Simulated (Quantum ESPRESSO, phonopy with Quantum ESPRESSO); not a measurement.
# Local vibrational mode of oxygen on a sulphur site in zinc-blende CdS, from the mass defect

## Problem

Oxygen can replace sulphur in cadmium sulphide without changing the number of valence electrons. Being lighter, it may vibrate at a frequency above all those of the host, and an infrared line there would help to identify oxygen on the sulphur site. To interpret such a line, one needs to know how much of its position follows from the mass alone.

The host here is zinc-blende CdS, a metastable form; the usual one is wurtzite. Its vibrations were computed from first principles, with a starting structure from the Crystallography Open Database. The impurity is assumed to keep all the force constants of the sulphur atom it replaces.

| quantity | symbol | value | unit | origin |
| --- | --- | --- | --- | --- |
| mass of S | $M$ | 32.06 | u | tabulated atomic mass |
| mass of O | $m$ | 16 | u | tabulated atomic mass |
| upper edge of the host's (broadened) phonon density of states | $\tilde\nu_{\max}$ | 299 | cm⁻¹ | computed [1] |

[1] Computed: Quantum ESPRESSO runs, post-processed by phonopy 4.10.0, DFT PBE+D3(BJ), scalar-relativistic, plane waves, GBRV ultrasoft pseudopotentials.

Constants: $e$ = 1.6022×10⁻¹⁹ C; $u$ = 1.6605×10⁻²⁷ kg; $c$ = 2.9979×10⁸ m/s.

The next table gives the partial density of states $g$ of the sulphur site, normalised to one and collected into eight equal bins of wavenumber.

Partial phonon density of states of S, normalised, in eight equal bins (computed: Quantum ESPRESSO runs, post-processed by phonopy 4.10.0, DFT PBE+D3(BJ), scalar-relativistic, plane waves, GBRV ultrasoft pseudopotentials):

| centre (cm⁻¹) | weight |
| --- | --- |
| 18.7 | 0.0245 |
| 56.1 | 0.0649 |
| 93.5 | 0.0198 |
| 131 | 0.0110 |
| 168 | 0 |
| 206 | 0 |
| 243 | 0.280 |
| 280 | 0.600 |

1. Derive the condition for a local mode when only the mass on one sulphur site changes.
2. Find the on-site force constant, and the frequency of oxygen in a cage of immobile neighbours.
3. Expand the condition in moments of $g$, and find the frequency from one and from two terms.
4. Compare these estimates with the root of the full condition, and judge what the result says about real oxygen in CdS.

## Solution

### A lighter mass on one site

Let the mass on site 0 change by $\Delta M=m-M=-\epsilon M$. In the harmonic equations of motion, the change acts only on the three displacement components of that site, so it is a perturbation of rank three. The site has cubic symmetry, so the three directions decouple and are alike. For one of them,

$$u_0=\epsilon M\omega^2 G_{00}(\omega)\,u_0,\qquad G_{00}=\frac1M\int\frac{g(\omega')\,d\omega'}{\omega^2-\omega'^2},$$

where $G$ is the Green's function of the perfect host. A nonzero $u_0$ requires

$$\frac1\epsilon=\int\frac{\omega^2 g(\omega')\,d\omega'}{\omega^2-\omega'^2}.$$

Only ratios of frequencies enter, so wavenumbers $\tilde\nu$ may replace $\omega$. The mass defect is

$$\epsilon=1-\frac mM=1-\frac{16.00}{32.06}=0.5009.$$

### Moments and the on-site force constant

Trapezoidal integration of $\tilde\nu^2g$ and $\tilde\nu^4g$ over the full curve gives

$$\tilde\nu_2=\langle\tilde\nu^2\rangle^{1/2}=255.1\ \text{cm}^{-1},\qquad \tilde\nu_4=\langle\tilde\nu^4\rangle^{1/4}=263.2\ \text{cm}^{-1}.$$

Sums over the eight bins reproduce both to within one per cent.

The second moment is the diagonal element of the dynamical matrix, $\langle\omega^2\rangle=\Phi/M$. Here $\Phi$ is the restoring force per unit displacement when one sulphur atom moves and all others stay fixed. With $\omega_2=2\pi c\,(100\,\tilde\nu_2)=4.805\times10^{13}\ \text{s}^{-1}$, where the factor 100 converts cm⁻¹ to m⁻¹, and a mass of $5.324\times10^{-26}$ kg,

$$\Phi=\frac{5.324\times10^{-26}\,(4.805\times10^{13})^2\times10^{-20}}{1.6022\times10^{-19}}=7.67\ \text{eV/Å}^2.$$

The last two factors convert N/m to eV/Å².

### Oxygen in a rigid cage

If the neighbours do not move, $\omega^2=\Phi/m$, and therefore

$$\tilde\nu^{(0)}=\tilde\nu_2\sqrt{\frac Mm}=255.1\sqrt{\frac{32.06}{16.00}}=361.1\ \text{cm}^{-1}.$$

This is $361.1/299=1.21$ times the upper edge of the host's spectrum, so a local mode is expected.

### Expansion above the band

For $\omega$ above every host frequency, the integrand can be expanded:

$$\frac1\epsilon=1+\frac{\langle\omega^2\rangle}{\omega^2}+\frac{\langle\omega^4\rangle}{\omega^4}+\dots$$

The first moment term alone gives

$$\tilde\nu^{(1)}=\tilde\nu_2\sqrt{\frac{\epsilon}{1-\epsilon}}=255.1\sqrt{\frac{0.5009}{1-0.5009}}=255.6\ \text{cm}^{-1}.$$

This lies inside the host's spectrum, where the expansion is not valid, so it cannot serve as an estimate of a local mode.

With two terms,

$$\left(\frac1\epsilon-1\right)\tilde\nu^4-\langle\tilde\nu^2\rangle\tilde\nu^2-\langle\tilde\nu^4\rangle=0.$$

The discriminant is

$$255.1^4+4\left(\frac1{0.5009}-1\right)263.2^4=2.336\times10^{10}\ \text{cm}^{-4},$$

with square root $1.528\times10^5\ \text{cm}^{-2}$. The positive solution is

$$\tilde\nu^{(2)}=\sqrt{\frac{255.1^2+1.528\times10^5}{2(1/0.5009-1)}}=330.7\ \text{cm}^{-1}.$$

### The full condition

Above the band, the integral in the local-mode condition falls steadily towards one as $\omega$ rises, so there is at most one root. It was found by bisection with the full partial density of states. Replacing the integral by a sum over the eight bins allows the same search on a pocket calculator, and gives the root to within about one per cent.

| quantity | estimate | reference | unit | estimate less reference |
| --- | --- | --- | --- | --- |
| rigid cage | 361.1 | 374.5 (a) | cm⁻¹ | −13 (−3.6 %) |
| first term | 255.6 | 374.5 (a) | cm⁻¹ | −119 (−32 %) |
| two terms | 330.7 | 374.5 (a) | cm⁻¹ | −43.8 (−11.7 %) |

(a) Root of the Green's-function equation with the full partial density of states, by bisection.

### Why the rigid cage does better than two moments

The mass change alone puts the mode at 374.5 cm⁻¹. This reference is a fuller calculation with the same host force constants, not a measurement, so the differences in the table show only the cost of simplifying the equation.

All terms of the expansion are positive, and cutting it short therefore gives too low a frequency. At the root each term is still roughly half the one before it, so two terms leave out a good deal.

The rigid cage sums the whole series, with $\langle\omega^{2n}\rangle$ replaced by $\langle\omega^2\rangle^n$: the geometric series then gives $\omega^2=\langle\omega^2\rangle/(1-\epsilon)=\langle\omega^2\rangle M/m$. What it omits is the spread of the host frequencies, which expresses the motion of the neighbours. Solving the expansion for small $m/M$ gives the leading correction,

$$\omega^2\simeq\langle\omega^2\rangle\frac Mm\left[1+\frac mM\left(\frac{\langle\omega^4\rangle}{\langle\omega^2\rangle^2}-1\right)\right].$$

Since $\tilde\nu_4$ exceeds $\tilde\nu_2$ by about 3 %, the inner bracket is about 0.13. With $m/M$ near one half, the frequency rises by about 3 %, which accounts for most of the rigid cage's shortfall.

The same formula shows how localised the mode is. For a harmonic mode, the impurity's share of the kinetic energy is $-d\ln\omega^2/d\ln m$, which follows from the slope of the integral in the local-mode condition. To the order kept here, the share is the reciprocal of the outer bracket, or a little over nine tenths.

### What a real oxygen atom would change

The larger doubt lies in the force constants. Oxygen is smaller than sulphur and bonds differently, and such replacements commonly change the force constants by tens of per cent. A small atom in a large cage usually softens them. Because the rigid-cage frequency varies as $\Phi^{1/2}$, a softening of 20 % would lower it by about 10 %, some three times the effect of the moving cage. A softening of about 30 % would bring it down to the top of the host's spectrum. The value 374.5 cm⁻¹ is thus a sound answer to the mass-only question, but for real oxygen it is a reference point, with the true mode more likely below it than above.

Wall times in the study that this comes from, which may hold more runs than are used here (Quantum ESPRESSO's pw.x, PBE+D3(BJ), CdS, cutoff 40 Ry), on shared hosts:

| run | atoms | k-mesh | supercell | hardware | runs | wall time |
| --- | --- | --- | --- | --- | --- | --- |
| SCF | 2 | 6×6×6 | – | 8 MPI ranks of Intel Xeon at 2.70GHz | 1 | 3.9 s |
| cell relaxation | 2 | 8×8×8 | – | 8 MPI ranks of Intel Xeon at 2.70GHz | 1 | 16 s |
| SCF | 2 | 8×8×8 | – | 8 MPI ranks of Intel Xeon at 2.70GHz | 6 | 4.4 to 7.1 s each |
| SCF | 16 in the unit cell | 3×3×3 | 2×2×2 | 4 MPI ranks of Intel Xeon at 2.70GHz | 7 | 2.7 to 3.3 min each |

[This study's Quantum ESPRESSO runs used version 7.5.]
